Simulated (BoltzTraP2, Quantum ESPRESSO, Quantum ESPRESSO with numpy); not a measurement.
# AlP: electron mobility, acoustic against temperature, fitted and tested on a withheld row

The database entry behind the starting cell differs from later determinations by our own check (0.1 to 0.3 % short, probably kX units), so it need not match the best structure at ambient conditions.

System: AlP, 1 Al and 1 P in the cell, space group F-43m. Cell as run: a = 3.854, b = 3.854, c = 3.854 Å, angles 60.0, 60.0, 60.0°, 2 atoms. From the study “AlP: polar coupling, polarons and model mobilities”.

Method: DFT PBEsol, scalar-relativistic, plane waves, PseudoDojo norm-conserving pseudopotentials (Quantum ESPRESSO 7.5). Settings shared by all rows: cutoff 44 Ry, fixed occupations. The relaxation-time mobilities include in-scattering, computed again from the inputs after a first pass without it. The continuum model cannot tell whether a carrier traps itself on a few atoms, as holes do in many halides and oxides. Two models stand side by side: the polaron model dresses the carrier and counts polar modes alone, while the relaxation-time model keeps the bare mass and adds acoustic and impurity scattering, so their mobilities need not agree. Hellwarth's formula also reads low where kT is well under the phonon energy, by about 3kT/2ħω. These are closed-form models on parabolic, isotropic bands, good for trends.

Models at n = N_ionised = 1e16 cm^-3; no intervalley or optical deformation scattering.

Computed values, one withheld:

```
temperature (K)  electron mobility, acoustic (cm²/Vs)
            100                                 27600
            150                                 15000
            200                                  9770
            300                                  5320
            400                                  3450
            500                                  2470
            700                                     ?
```

Fit the rows given and predict the electron mobility, acoustic at temperature = 700 K.

**Law.** Phonon-limited mobilities often follow a power of the temperature over a limited range, a straight line of ln μ against ln T. Only rows from 200 K up are used. In symbols, ln μ = c0 + c1 ln T, with electron mobility, acoustic in cm²/Vs.

**Fit.** Least squares on 4 rows: the means are 5.80205 for ln T and 8.4311 for ln μ; the sums about the means are Sxx = 0.469506 and Sxy = -0.704789. So c1 = Sxy/Sxx = -1.5011 and c0 = 8.4311 − c1 × 5.80205 = 17.141.

| temperature (K) | ln T | ln μ | computed | fit | computed − fit |
| --- | --- | --- | --- | --- | --- |
| 200 | 5.2983 | 9.1871 | 9770 | 9776.4 | -6.4 |
| 300 | 5.7038 | 8.5792 | 5320 | 5318.9 | 1.1 |
| 400 | 5.9915 | 8.1461 | 3450 | 3453.6 | -3.6 |
| 500 | 6.2146 | 7.8120 | 2470 | 2470.7 | -0.7 |

The exponent is c1 = -1.5, so μ goes as T^-1.5 over this range. This recovers the T^(−3/2) law that the deformation-potential formula has built in.

**Prediction.** At temperature = 700 K, ln T = 6.5511, the fit gives ln μ = 7.3071, so the law predicts 1490.9 cm²/Vs. The computed value is 1490 cm²/Vs, 0.9 below the prediction. The row lies beyond the fitted rows, so this is an extrapolation.

Wall times in the study that this comes from, which may hold more runs than are used here (PBEsol, AlP, 2 atoms), on shared hosts:

| program | run | k-mesh | cutoff | dense mesh | hardware | runs | wall time |
| --- | --- | --- | --- | --- | --- | --- | --- |
| Quantum ESPRESSO's pw.x | SCF | 6×6×6 | 44 Ry | – | 8 MPI ranks of Arm Neoverse V2 | 1 | 1.1 s |
| Quantum ESPRESSO's pw.x | SCF | 8×8×8 | 44 Ry | – | 8 MPI ranks of Arm Neoverse V2 | 5 | 1.3 to 1.7 s each |
| Quantum ESPRESSO's pw.x | states at fixed density | 20×20×20 | 44 Ry | 20×20×20 | 8 MPI ranks of Arm Neoverse V2 | 1 | 5.5 s |
| Quantum ESPRESSO's pw.x | bands at fixed density | – | 44 Ry | – | 8 MPI ranks of Arm Neoverse V2 | 7 | 0.87 to 2.9 s each |
| BoltzTraP2 | BoltzTraP2 interpolation and integration | – | – | 20×20×20 | 8 threads of Arm Neoverse V2 | 1 | 4.7 s |
| Quantum ESPRESSO's pw.x | relaxation of atoms | 8×8×8 | 44 Ry | – | 8 MPI ranks of Arm Neoverse V2 | 2 | 4 to 4.3 s each |
| Quantum ESPRESSO's ph.x | phonons by linear response | 8×8×8 | 44 Ry | – | 8 MPI ranks of Arm Neoverse V2 | 1 | 6.4 s |
| Quantum ESPRESSO's dynmat.x | zone-centre modes, IR and Raman | 8×8×8 | 44 Ry | – | 1 thread of Arm Neoverse V2 | 2 | 0.45 s each |

Each time is that of one step. Some steps read the files of earlier runs, which need not all be listed here.

[Launcher and loader lines and one remark on files are left out of these logs.]

[Logs are printed without paths, hosts, clocks, repeated set-up lines and the standing remarks that a program may print on its own settings, such as how far it seeks lower states.]

[Hosts, paths, dates, database ids (printed as entryN), source tags and the programs' standing remarks are cut or masked in the printed files.]
